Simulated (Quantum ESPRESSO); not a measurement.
# Bands by layer and vacuum level of the (100) face of wurtzite AlN (12-atom slab), part 3 of 5

Wanted: the bands by layer, the work function or ionisation potential, and valence spectra of the (100) face of wurtzite AlN (12-atom slab).

Quantum ESPRESSO 7.5; DFT, PBEsol, plane waves, ultrasoft GBRV pseudopotentials, scalar-relativistic.

So far, gap on the k-mesh (eV): step 2 (relaxation) 2.50.

**5. Projected DOS and spectra**

projwfc.x splits the states by atom and shell, which the spectra need, since each shell has its own cross section.

File projwfc.in:

```
&projwfc
  prefix = 'pes'
  outdir = './tmp'
  filpdos = 'pes'
  ngauss = 0
  degauss = 0.00882
  DeltaE = 0.05
  Emin = -28.62
  Emax = 13.38
/
```

Started as:

```sh
> OMP_NUM_THREADS=1 mpirun -n 4 projwfc.x -in projwfc.in > projwfc.out
```

What it wrote:

```text
[banner, memory and clock lines left out]
Program PROJWFC v.7.5 starts

          URL

     ./tmp/pes.save/

     IMPORTANT: XC functional enforced from input :
     Exchange-correlation= PBESOL
                           (   1   4  10   8   0   0   0)
     Any further DFT definition will be discarded
     Please, verify this is what you really want

     negative rho (up, down):  4.883E-04 0.000E+00

     Gaussian broadening (read from input): ngauss,degauss=   0    0.008820

     Calling projwave ....
     one sub-group per band group will be used

     linear algebra parallelized on   4 procs

  Problem Sizes
  natomwfc =           48
  nx       =           24
  nbnd     =           35
  nkstot   =           20
  npwx     =         2194
  nkb      =          102

     Atomic states used for projection
     (read from pseudopotential files):

     state #   1: atom   1 (N  ), wfc  1 (l=0 m= 1)
     state #   2: atom   1 (N  ), wfc  2 (l=1 m= 1)
     state #   3: atom   1 (N  ), wfc  2 (l=1 m= 2)
     state #   4: atom   1 (N  ), wfc  2 (l=1 m= 3)
     state #   5: atom   2 (Al ), wfc  1 (l=0 m= 1)
     state #   6: atom   2 (Al ), wfc  2 (l=1 m= 1)
     state #   7: atom   2 (Al ), wfc  2 (l=1 m= 2)
     state #   8: atom   2 (Al ), wfc  2 (l=1 m= 3)
     state #   9: atom   3 (Al ), wfc  1 (l=0 m= 1)
     state #  10: atom   3 (Al ), wfc  2 (l=1 m= 1)
     state #  11: atom   3 (Al ), wfc  2 (l=1 m= 2)
     state #  12: atom   3 (Al ), wfc  2 (l=1 m= 3)
     state #  13: atom   4 (N  ), wfc  1 (l=0 m= 1)
     state #  14: atom   4 (N  ), wfc  2 (l=1 m= 1)
     state #  15: atom   4 (N  ), wfc  2 (l=1 m= 2)
     state #  16: atom   4 (N  ), wfc  2 (l=1 m= 3)
     state #  17: atom   5 (Al ), wfc  1 (l=0 m= 1)
     state #  18: atom   5 (Al ), wfc  2 (l=1 m= 1)
     state #  19: atom   5 (Al ), wfc  2 (l=1 m= 2)
     state #  20: atom   5 (Al ), wfc  2 (l=1 m= 3)
     state #  21: atom   6 (N  ), wfc  1 (l=0 m= 1)
     state #  22: atom   6 (N  ), wfc  2 (l=1 m= 1)
     state #  23: atom   6 (N  ), wfc  2 (l=1 m= 2)
     state #  24: atom   6 (N  ), wfc  2 (l=1 m= 3)
     state #  25: atom   7 (Al ), wfc  1 (l=0 m= 1)
     state #  26: atom   7 (Al ), wfc  2 (l=1 m= 1)
     state #  27: atom   7 (Al ), wfc  2 (l=1 m= 2)
     state #  28: atom   7 (Al ), wfc  2 (l=1 m= 3)
     state #  29: atom   8 (N  ), wfc  1 (l=0 m= 1)
     state #  30: atom   8 (N  ), wfc  2 (l=1 m= 1)
     state #  31: atom   8 (N  ), wfc  2 (l=1 m= 2)
     state #  32: atom   8 (N  ), wfc  2 (l=1 m= 3)
     state #  33: atom   9 (Al ), wfc  1 (l=0 m= 1)
     state #  34: atom   9 (Al ), wfc  2 (l=1 m= 1)
     state #  35: atom   9 (Al ), wfc  2 (l=1 m= 2)
     state #  36: atom   9 (Al ), wfc  2 (l=1 m= 3)
     state #  37: atom  10 (N  ), wfc  1 (l=0 m= 1)
     state #  38: atom  10 (N  ), wfc  2 (l=1 m= 1)
     state #  39: atom  10 (N  ), wfc  2 (l=1 m= 2)
     state #  40: atom  10 (N  ), wfc  2 (l=1 m= 3)
     state #  41: atom  11 (N  ), wfc  1 (l=0 m= 1)
     state #  42: atom  11 (N  ), wfc  2 (l=1 m= 1)
     state #  43: atom  11 (N  ), wfc  2 (l=1 m= 2)
     state #  44: atom  11 (N  ), wfc  2 (l=1 m= 3)
     state #  45: atom  12 (Al ), wfc  1 (l=0 m= 1)
     state #  46: atom  12 (Al ), wfc  2 (l=1 m= 1)
     state #  47: atom  12 (Al ), wfc  2 (l=1 m= 2)
     state #  48: atom  12 (Al ), wfc  2 (l=1 m= 3)

 k =   0.0000000000  0.0000000000  0.0000000000
==== e(   1) =   -15.52481 eV ====
     psi = 0.139*[#  13]+0.139*[#  37]+0.096*[#  21]+0.096*[#  29]+0.089*[#  17]
          +0.089*[#  25]+0.059*[#   5]+0.059*[#  45]+0.055*[#   9]+0.055*[#  33]
          +0.024*[#   1]+0.024*[#  41]+0.021*[#   6]+0.021*[#  46]+0.010*[#  10]
          +0.010*[#  34]+0.001*[#   2]+0.001*[#  42]
    |psi|^2 = 0.996
==== e(   2) =   -15.00275 eV ====
     psi = 0.238*[#  13]+0.238*[#  37]+0.076*[#   5]+0.076*[#  45]+0.072*[#  18]
          +0.072*[#  26]+0.040*[#   9]+0.040*[#  33]+0.038*[#   1]+0.038*[#  41]
          +0.010*[#   6]+0.010*[#  46]+0.007*[#  17]+0.007*[#  25]+0.003*[#  12]
          +0.003*[#  36]+0.003*[#  10]+0.003*[#  34]+0.003*[#  21]+0.003*[#  29]
          +0.002*[#   8]+0.002*[#  22]+0.002*[#  30]+0.002*[#  48]+0.001*[#   2]
          +0.001*[#  42]
    |psi|^2 = 0.996
==== e(   3) =   -13.95820 eV ====
     psi = 0.177*[#  21]+0.177*[#  29]+0.127*[#  13]+0.127*[#  37]+0.052*[#  18]
          +0.052*[#  26]+0.041*[#  17]+0.041*[#  25]+0.039*[#  10]+0.039*[#  34]
          +0.030*[#   5]+0.030*[#  45]+0.014*[#   1]+0.014*[#  41]+0.007*[#  12]
          +0.007*[#  36]+0.003*[#  20]+0.003*[#  28]+0.002*[#   9]+0.002*[#  33]
          +0.002*[#   8]+0.002*[#  14]+0.002*[#  38]+0.002*[#  48]+0.001*[#  22]
          +0.001*[#  30]
    |psi|^2 = 0.997
==== e(   4) =   -13.20123 eV ====
     psi = 0.246*[#  21]+0.246*[#  29]+0.062*[#   1]+0.062*[#  41]+0.050*[#  20]
          +0.050*[#  28]+0.039*[#  13]+0.039*[#  37]+0.028*[#   9]+0.028*[#  33]
          +0.017*[#  17]+0.017*[#  25]+0.017*[#   8]+0.017*[#  48]+0.016*[#  12]
          +0.016*[#  36]+0.013*[#  18]+0.013*[#  26]+0.003*[#  10]+0.003*[#  34]
          +0.003*[#   6]+0.003*[#  46]+0.002*[#   2]+0.002*[#  42]
    |psi|^2 = 0.997
==== e(   5) =   -12.65926 eV ====
     psi = 0.286*[#   1]+0.286*[#  41]+0.063*[#  13]+0.063*[#  37]+0.044*[#   8]
          +0.044*[#  48]+0.040*[#   9]+0.040*[#  33]+0.023*[#  12]+0.023*[#  36]
          +0.022*[#  10]+0.022*[#  34]+0.004*[#   2]+0.004*[#  42]+0.004*[#   6]
          +0.004*[#  46]+0.003*[#  18]+0.003*[#  26]+0.002*[#   5]+0.002*[#  45]
          +0.002*[#  22]+0.002*[#  30]+0.001*[#  17]+0.001*[#  25]
    |psi|^2 = 0.996
==== e(   6) =   -12.40216 eV ====
     psi = 0.225*[#   1]+0.225*[#  41]+0.113*[#  21]+0.113*[#  29]+0.041*[#  10]
[...]
+0.002*[#   2]+0.002*[#   6]+0.002*[#  42]+0.002*[#  46]
    |psi|^2 = 0.995
==== e(   7) =    -6.33914 eV ====
     psi = 0.140*[#  24]+0.140*[#  32]+0.111*[#  16]+0.111*[#  40]+0.057*[#  20]
[...]
+0.002*[#  41]
    |psi|^2 = 0.995
==== e(   8) =    -5.55173 eV ====
     psi = 0.210*[#  16]+0.210*[#  40]+0.091*[#   4]+0.091*[#  44]+0.061*[#  12]
[...]
+0.003*[#   1]+0.003*[#  41]+0.001*[#  22]+0.001*[#  30]
    |psi|^2 = 0.994
==== e(   9) =    -5.54884 eV ====
     psi = 0.152*[#  14]+0.152*[#  38]+0.116*[#  22]+0.116*[#  30]+0.043*[#  18]
[...]
|psi|^2 = 0.990
==== e(  10) =    -4.22589 eV ====
     psi = 0.165*[#  24]+0.165*[#  32]+0.092*[#  16]+0.092*[#  40]+0.085*[#   4]
[...]
+0.002*[#  41]
    |psi|^2 = 0.994
==== e(  11) =    -4.17953 eV ====
     psi = 0.300*[#  14]+0.300*[#  38]+0.044*[#   6]+0.044*[#  46]+0.030*[#  22]
[...]
+0.002*[#  28]+0.002*[#   1]+0.002*[#  41]
[...]
+0.001*[#  37]
[...]
+0.004*[#   4]+0.004*[#  44]+0.004*[#   2]+0.004*[#  42]
[...]
+0.002*[#  36]+0.001*[#   9]+0.001*[#  33]
[...]
+0.002*[#   9]+0.002*[#  33]+0.001*[#  41]
[...]
+0.003*[#   2]+0.003*[#  42]+0.002*[#   1]+0.002*[#  41]
[...]
+0.001*[#  44]
[...]
+0.002*[#  38]
[...]
+0.001*[#  14]+0.001*[#  38]+0.001*[#   4]+0.001*[#  44]
[...]
+0.002*[#  16]+0.002*[#  40]+0.002*[#  44]
[...]
+0.001*[#  16]+0.001*[#  40]
[...]
k =   0.0000000000  0.1041625001  0.0000000000
[...]
+0.007*[#   8]+0.007*[#  48]+0.001*[#   2]+0.001*[#  42]
[...]
+0.001*[#  42]
[...]
+0.002*[#  14]+0.002*[#  38]+0.001*[#   9]+0.001*[#  33]
[...]
+0.001*[#  40]
[...]
+0.002*[#  21]+0.002*[#  29]+0.002*[#  40]
[...]
+0.002*[#  46]
[...]
+0.004*[#  18]+0.004*[#  26]
[...]
+0.001*[#  29]
[...]
+0.003*[#  10]+0.003*[#  34]
[...]
+0.002*[#   9]+0.002*[#  33]
[...]
+0.003*[#  41]
[...]
+0.003*[#  21]+0.003*[#  29]
[...]
+0.017*[#  11]+0.017*[#  35]
[...]
+0.001*[#  17]+0.001*[#  25]+0.001*[#  12]+0.001*[#  36]
[...]
+0.001*[#  26]
[...]
+0.001*[#  12]+0.001*[#  36]
[...]
+0.001*[#  26]+0.001*[#  28]+0.001*[#  13]+0.001*[#  37]
[...]
+0.001*[#   7]+0.001*[#  47]
[...]
+0.004*[#   7]+0.004*[#  47]
[...]
+0.002*[#   1]+0.002*[#  41]
[...]
+0.002*[#   7]+0.002*[#  47]
[...]
+0.001*[#  17]+0.001*[#  25]
[...]
+0.006*[#  20]+0.006*[#  28]
[...]
+0.005*[#  34]+0.003*[#  16]+0.003*[#  40]
[...]
+0.004*[#  33]+0.004*[#  45]+0.001*[#  22]+0.001*[#  30]
[...]
+0.002*[#  40]+0.001*[#  17]+0.001*[#  25]
[...]
+0.003*[#  16]+0.003*[#  40]+0.002*[#   4]+0.002*[#  44]
[...]
+0.002*[#  16]+0.002*[#  40]+0.001*[#  14]+0.001*[#  38]
[...]
+0.001*[#  46]
[...]
k =   0.0000000000  0.2083250002  0.0000000000
[...]
+0.003*[#   1]+0.003*[#  41]+0.001*[#  14]+0.001*[#  38]
[...]
+0.002*[#  41]+0.001*[#  20]+0.001*[#  28]
[...]
+0.003*[#  36]+0.002*[#  21]+0.002*[#  29]
[...]
+0.001*[#  28]+0.001*[#   9]+0.001*[#  33]
[...]
k =   0.0000000000 -0.3124875004  0.0000000000
[...]
+0.002*[#  42]+0.001*[#  24]+0.001*[#  32]
[...]
+0.002*[#  42]+0.001*[#  24]+0.001*[#  32]
[...]
k =   0.1250000000  0.0000000000  0.0000000000
[...]
+0.002*[#  48]+0.002*[#   9]+0.002*[#  33]
[...]
+0.002*[#  46]+0.002*[#   2]+0.002*[#  42]
[...]
+0.002*[#   6]+0.002*[#  42]+0.002*[#  46]
[...]
+0.001*[#  24]+0.001*[#  25]+0.001*[#  27]+0.001*[#  32]
[...]
+0.001*[#  41]+0.001*[#  43]+0.001*[#  47]
[...]
+0.002*[#  45]+0.001*[#  19]+0.001*[#  27]
[...]
+0.002*[#   4]+0.002*[#  44]+0.002*[#   7]+0.002*[#  47]
[...]
+0.002*[#  26]+0.001*[#   4]+0.001*[#  44]
[...]
+0.001*[#  37]+0.001*[#  15]+0.001*[#  39]
[...]
k =   0.1250000000  0.1041625001  0.0000000000
[...]
+0.005*[#   1]+0.005*
[... cut ...]
[...]
+0.001*[#   5]+0.001*[#  45]
[...]
+0.001*[#   5]+0.001*[#  45]
[...]
+0.001*[#   9]
[...]
+0.001*[#   9]
[...]
+0.002*[#  17]+0.002*[#  21]+0.002*[#  25]+0.002*[#  29]
[...]
+0.002*[#  17]+0.002*[#  21]+0.002*[#  25]+0.002*[#  29]
[...]
+0.001*[#  16]+0.001*[#  40]
[...]
+0.001*[#  16]+0.001*[#  40]
[...]
+0.001*[#  38]
[...]
+0.001*[#  38]
[...]
+0.003*[#  34]+0.003*[#  22]+0.003*[#  30]
[...]
+0.003*[#  34]+0.003*[#  22]+0.003*[#  30]
[...]
+0.001*[#  44]
[...]
+0.001*[#  44]
[...]
+0.001*[#  23]+0.001*[#  31]
[...]
k =  -0.5000000000  0.0000000000  0.0000000000
[...]
+0.001*[#  23]+0.001*[#  31]
[...]
+0.001*[#  23]+0.001*[#  31]
[...]
+0.003*[#   9]+0.003*[#  33]+0.002*[#  11]+0.002*[#  35]
[...]
+0.003*[#   9]+0.003*[#  33]+0.002*[#  11]+0.002*[#  35]
    |psi|^2 = 0.996
==== e(   5) =   -12.36753 eV ====
     psi = 0.332*[#   1]+0.332*[#  41]+0.105*[#  11]+0.105*[#  35]+0.024*[#   5]
[...]
+0.002*[#  44]
    |psi|^2 = 0.996
==== e(   6) =   -12.36753 eV ====
     psi = 0.332*[#   1]+0.332*[#  41]+0.105*[#  11]+0.105*[#  35]+0.024*[#   5]
[...]
+0.002*[#  44]
    |psi|^2 = 0.996
==== e(   7) =    -5.82135 eV ====
     psi = 0.215*[#  15]+0.215*[#  39]+0.042*[#   5]+0.042*[#  45]+0.041*[#  23]
[...]
+0.002*[#  38]+0.001*[#   7]+0.001*[#  47]
    |psi|^2 = 0.994
==== e(   8) =    -5.82135 eV ====
     psi = 0.215*[#  15]+0.215*[#  39]+0.042*[#   5]+0.042*[#  45]+0.041*[#  23]
[...]
+0.002*[#  38]+0.001*[#   7]+0.001*[#  47]
    |psi|^2 = 0.994
==== e(   9) =    -4.85687 eV ====
     psi = 0.157*[#  23]+0.157*[#  31]+0.084*[#  15]+0.084*[#  39]+0.057*[#  14]
[...]
+0.003*[#   2]+0.003*[#  22]+0.003*[#  30]+0.003*[#  42]
    |psi|^2 = 0.995
==== e(  10) =    -4.85687 eV ====
     psi = 0.157*[#  23]+0.157*[#  31]+0.084*[#  15]+0.084*[#  39]+0.057*[#  14]
[...]
+0.003*[#   2]+0.003*[#  22]+0.003*[#  30]+0.003*[#  42]
    |psi|^2 = 0.995
==== e(  11) =    -4.30740 eV ====
     psi = 0.147*[#  16]+0.147*[#  40]+0.073*[#  12]+0.073*[#  36]+0.069*[#  24]
          +0.069*[#  32]+0.066*[#   3]+0.066*[#  43]+0.035*[#  23]+0.035*[#  31]
          +0.030*[#  17]+0.030*[#  25]+0.027*[#   7]+0.027*[#  47]+0.011*[#  22]
          +0.011*[#  30]+0.009*[#  13]+0.009*[#  37]+0.008*[#  20]+0.008*[#  28]
          +0.005*[#  21]+0.005*[#  29]+0.004*[#  10]+0.004*[#  34]+0.003*[#  11]
          +0.003*[#  35]+0.003*[#  19]+0.003*[#  27]+0.001*[#   2]+0.001*[#  14]
          +0.001*[#  38]+0.001*[#  42]
    |psi|^2 = 0.993
==== e(  12) =    -4.30740 eV ====
     psi = 0.147*[#  16]+0.147*[#  40]+0.073*[#  12]+0.073*[#  36]+0.069*[#  24]
          +0.069*[#  32]+0.066*[#   3]+0.066*[#  43]+0.035*[#  23]+0.035*[#  31]
          +0.030*[#  17]+0.030*[#  25]+0.027*[#   7]+0.027*[#  47]+0.011*[#  22]
          +0.011*[#  30]+0.009*[#  13]+0.009*[#  37]+0.008*[#  20]+0.008*[#  28]
```

The job ended after 2.8 s (4 MPI ranks of Intel Xeon at 2.70GHz, shared host).

Numbers from this step:

| Property | Result |
| --- | --- |
| zero of energy | valence-band maximum |
| gap from the DOS mesh | 2.498 eV |
| share of occupied states in no projected shell | 0.0084 of the occupied states in the window |

The DOS has structure finer than the step of the table below, so its rows give means over 1 eV, whole bins alone (the curve runs from -15.7 to 7.13 eV). Peaks (eV: height): total -12.2: 9.18, -2.3: 9.86, -1.1: 11.3, -0.2: 12.4; N 2p -5.1: 4.92, -2.3: 7.76, -1.1: 9.87, -0.2: 10.6; Al 3p -12.2: 2.25, 3.8: 4.36, 5.5: 2.03, 6.1: 3.36; N 2s -13.8: 3.21, -12.2: 6.37, 6.1: 1.09; Al 3s -14.7: 0.612, -5.1: 1.20, -4.5: 0.749, 3.7: 0.866.

The DOS by E, zero at the valence-band maximum; means over each step; values in states/eV/cell:

```tsv
E (eV)	total	N 2p	Al 3p	N 2s	Al 3s
-15	1.65	0.0165	0.382	0.885	0.356
-14	3.39	0.0304	0.918	2.09	0.333
-13	3.81	0.0383	0.958	2.56	0.249
-12	3.15	0.0485	0.757	2.18	0.158
-11	0	0	0	0	0
-10	0	0	0	0	0
-9	0	0	0	0	0
-8	0	0	0	0	0
-7	0	0	0	0	1.6e-6
-6	1.84	1.13	0.351	0.0557	0.295
-5	6.08	3.90	0.997	0.243	0.899
-4	3.91	2.65	0.598	0.208	0.417
-3	5.51	4.05	0.923	0.138	0.342
-2	6.81	5.46	0.953	0.0985	0.222
-1	7.45	6.46	0.732	0.0467	0.120
0	4.38	3.77	0.403	0.0843	0.0319
1	0	0	0	0	0
2	0.0214	9.6e-4	0.00429	0.00516	0.00986
3	1.30	0.229	0.601	0.127	0.274
4	2.68	0.344	1.72	0.145	0.367
5	2.60	0.423	1.14	0.296	0.215
6	5.70	0.685	2.20	0.674	0.377
```

Sums over each group's atoms; a table of it gives point samples, which can step over narrow peaks. Table of DOS of the group by E, zero at the valence-band maximum; 7 of 20 lines; values in states/eV:

```tsv
E (eV)	other layers: N 2p	layer 2: N 2p	layer 3: N 2p	middle: N 2p	layer 1: N 2p	other layers: Al 3p	other layers: N 2s
-15	0.00410	0.00176	0.00185	0.00185	0.00233	0.0892	0.223
-14	0.00704	0.00359	0.00401	0.00401	0.00345	0.278	0.779
-13	0.0103	0.00507	0.00446	0.00446	0.00526	0.174	0.320
-12	0.0147	0.00323	7.6e-4	7.6e-4	0.0114	0.236	0.641
-11	0	0	0	0	0	0	0
-10	0	0	0	0	0	0	0
-9	0	0	0	0	0	0	0
-8	0	0	0	0	0	0	0
-7	0	0	0	0	0	0	0
-6	0.328	0.276	0.106	0.106	0.0514	0.0746	0.00869
-5	1.51	1.11	0.743	0.743	0.399	0.354	0.103
-4	0.910	0.776	0.232	0.232	0.134	0.181	0.0437
-3	1.38	1.12	0.695	0.695	0.261	0.267	0.0634
-2	1.36	0.552	1.12	1.12	0.812	0.301	0.0283
-1	2.79	0.913	1.56	1.56	1.88	0.345	0.0183
0	2.70	0.198	0.483	0.483	2.51	0.257	0.0624
1	0	0	0	0	0	0	0
2	0	0	0	0	0	9.0e-6	9.1e-6
3	0.0507	0.0277	0.00901	0.00901	0.0230	0.135	0.0502
4	0.159	0.0587	0.0341	0.0341	0.100	0.992	0.0486
5	0.236	0.129	0.0482	0.0482	0.107	0.321	0.0978
6	0.203	0.113	0.112	0.112	0.0899	0.671	0.198
```

This run's widths, added to any smearing of the DOS itself: Gaussian 0.35 eV, Lorentzian 0.2 eV plus 0.08 an eV of depth. Table of intensity by binding energy, zero at the valence-band maximum; values in % of the maximum within 13 eV:

```tsv
binding energy (eV)	21.2 eV	60 eV	100 eV	1486.7 eV	9251.7 eV
-1	3.62	3.59	3.81	1.20	1.11
0	73.0	80.1	80.2	12.6	8.22
1	92.4	81.7	85.4	15.1	10.6
2	68.3	56.5	61.8	18.0	16.5
3	52.2	41.8	48.1	21.7	23.4
4	36.5	30.8	36.3	24.2	29.2
5	42.6	35.1	42.3	33.6	43.8
6	16.5	13.6	16.7	14.2	18.6
7	3.29	3.14	4.11	4.31	5.05
8	1.47	1.87	2.76	3.84	4.14
9	0.874	1.79	2.99	5.08	5.25
10	0.590	2.51	4.60	8.63	8.72
11	0.429	5.60	10.8	20.4	20.3
12	-	20.8	40.6	75.0	73.5
13	-	19.2	39.6	95.3	97.0
14	-	13.8	29.2	75.9	79.0
15	-	7.89	16.6	42.8	45.9
```

Maxima picked by a test of local sharpness, so broad peaks and shoulders can be missing; peaks within 0.45 eV of a curve's cut are left out. Valence peaks, by row:

```tsv
photon energy (eV)	binding energy (eV)	height (% of the maximum within 13 eV)	main shell	its share (%)
21.2	4.997	42.69	N 2p	98.28
21.2	2.147	69.07	N 2p	99.51
21.2	1.197	100	N 2p	99.74
21.2	0.1968	91.48	N 2p	99.85
60	12.4	25.25	N 2s	91.01
60	4.947	35.21	N 2p	86.76
60	1.147	87.16	N 2p	97.33
60	0.1468	100	N 2p	97.06
100	12.4	49.77	N 2s	92.62
100	4.997	42.37	N 2p	77.74
100	2.147	62.37	N 2p	90.41
100	1.147	91.6	N 2p	94.91
100	0.1468	100	N 2p	94.25
1487	12.6	100	N 2s	92.93
1487	5.047	33.73	Al 3s	56.06
1487	3.297	22.7	Al 3s	44.54
1487	1.347	17.76	N 2p	40.42
1487	0.1468	15.44	N 2s	40.55
9252	12.65	100	N 2s	89.83
9252	5.097	44.25	Al 3s	76.94
9252	0.1468	10	N 2s	59.48
```

Shapes are the site's partial DOS without matrix elements, which overweights lines from ligand s bands. The intensity by emission energy less the core level's binding energy, zero at the valence-band maximum; read off at these points; 7 of 9 lines; values in % of the unpolarised maximum:

```tsv
emission energy less the core level's binding energy (eV)	N K	N K, E along x	N K, E along y	N K, E along z	Al K-beta	Al K-beta, E along x	Al K-beta, E along y
-15.0	0.367	0.342	0.415	0.345	40.5	45.7	42.4
-14.0	0.556	0.502	0.614	0.553	70.1	81.6	74.0
-13.0	0.742	0.549	0.767	0.910	81.6	94.2	95.3
-12.0	0.753	0.562	0.730	0.966	59.7	75.6	68.9
-11.0	0.523	0.506	0.532	0.530	22.1	28.0	24.8
-10.0	0.597	0.637	0.622	0.531	10.4	12.5	11.6
-9.0	0.851	0.940	0.896	0.718	7.33	8.32	8.03
-8.0	1.45	1.64	1.54	1.17	7.50	7.96	8.09
-7.0	3.61	4.32	3.90	2.61	13.0	13.0	14.2
-6.0	20.0	24.9	21.1	14.1	45.5	44.0	48.7
-5.0	46.9	48.8	54.0	37.9	83.2	77.2	89.0
-4.0	42.4	45.8	42.8	38.6	75.6	69.7	77.7
-3.0	59.2	66.6	46.7	64.2	94.8	98.6	76.4
-2.0	79.4	86.8	85.1	66.2	99.2	108	88.6
-1.3	99.6	97.6	133	68.0	91.6	87.1	91.1
-1.0	93.9	93.7	121	67.0	80.8	73.9	78.0
-0.2	69.7	43.8	39.6	126	53.7	36.4	37.3
0.0	58.0	30.0	28.7	116	45.2	28.6	30.1
1.0	3.39	2.49	2.64	5.04	8.09	6.36	6.41
```

Sums over each group's atoms; left-over states aren't shared out by site. Site centres, by row:

```tsv
group	element	shell	occupied states	centre of occupied part (eV)	centre up to the window's top (eV)
layer 1	N	2p	4.586	-1.629	-1.095
layer 1	Al	3p	1.251	-6.665	0.1446
layer 1	N	2s	1.446	-11.45	-9.04
layer 1	Al	3s	0.5872	-7.146	-1.785
layer 2	N	2s	1.42	-13.06	-9.667
layer 2	Al	3p	1.361	-6.797	-2.3
layer 2	N	2p	4.61	-3.338	-2.717
layer 2	Al	3s	0.5551	-7.227	-4.923
layer 3	N	2p	4.586	-2.574	-2.13
layer 3	N	2s	1.426	-12.24	-9.273
layer 3	Al	3s	0.5691	-7.291	-4.932
layer 3	Al	3p	1.375	-7.294	-1.899
middle	Al	3p	1.375	-7.294	-1.899
middle	Al	3s	0.5691	-7.291	-4.932
middle	N	2p	4.586	-2.574	-2.13
middle	N	2s	1.426	-12.24	-9.273
other layers	N	2p	9.196	-2.486	-1.906
other layers	Al	3p	2.612	-6.734	-0.8461
other layers	N	2s	2.866	-12.25	-9.359
other layers	Al	3s	1.142	-7.186	-2.988
```

Window up to 7.1 eV. Shell moments, by row:

```tsv
element	shell	occupied states an atom	centre of occupied part (eV)	rms width of occupied part (eV)	centre up to the window's top (eV)	rms width up to the window's top (eV)
N	2p	4.594	-2.515	1.861	-1.979	2.689
Al	3p	1.329	-6.927	5.193	-1.176	7.229
N	2s	1.431	-12.25	3.103	-9.33	7.216
Al	3s	0.5704	-7.221	4.7	-3.545	6.87
```

(Part 3 of 5 ends here.)

[Logs are printed without paths, hosts, clocks, repeated set-up lines and the standing remarks that a program may print on its own settings, such as how far it seeks lower states.]

[Hosts, paths, dates, database ids (printed as entryN), source tags and the programs' standing remarks are cut or masked in the printed files.]

[Maps of the electrostatic potential energy from the unnamed code leave out the sawtooth potential of an applied field or a dipole correction, so their vacuum need not be flat; work functions include it.]
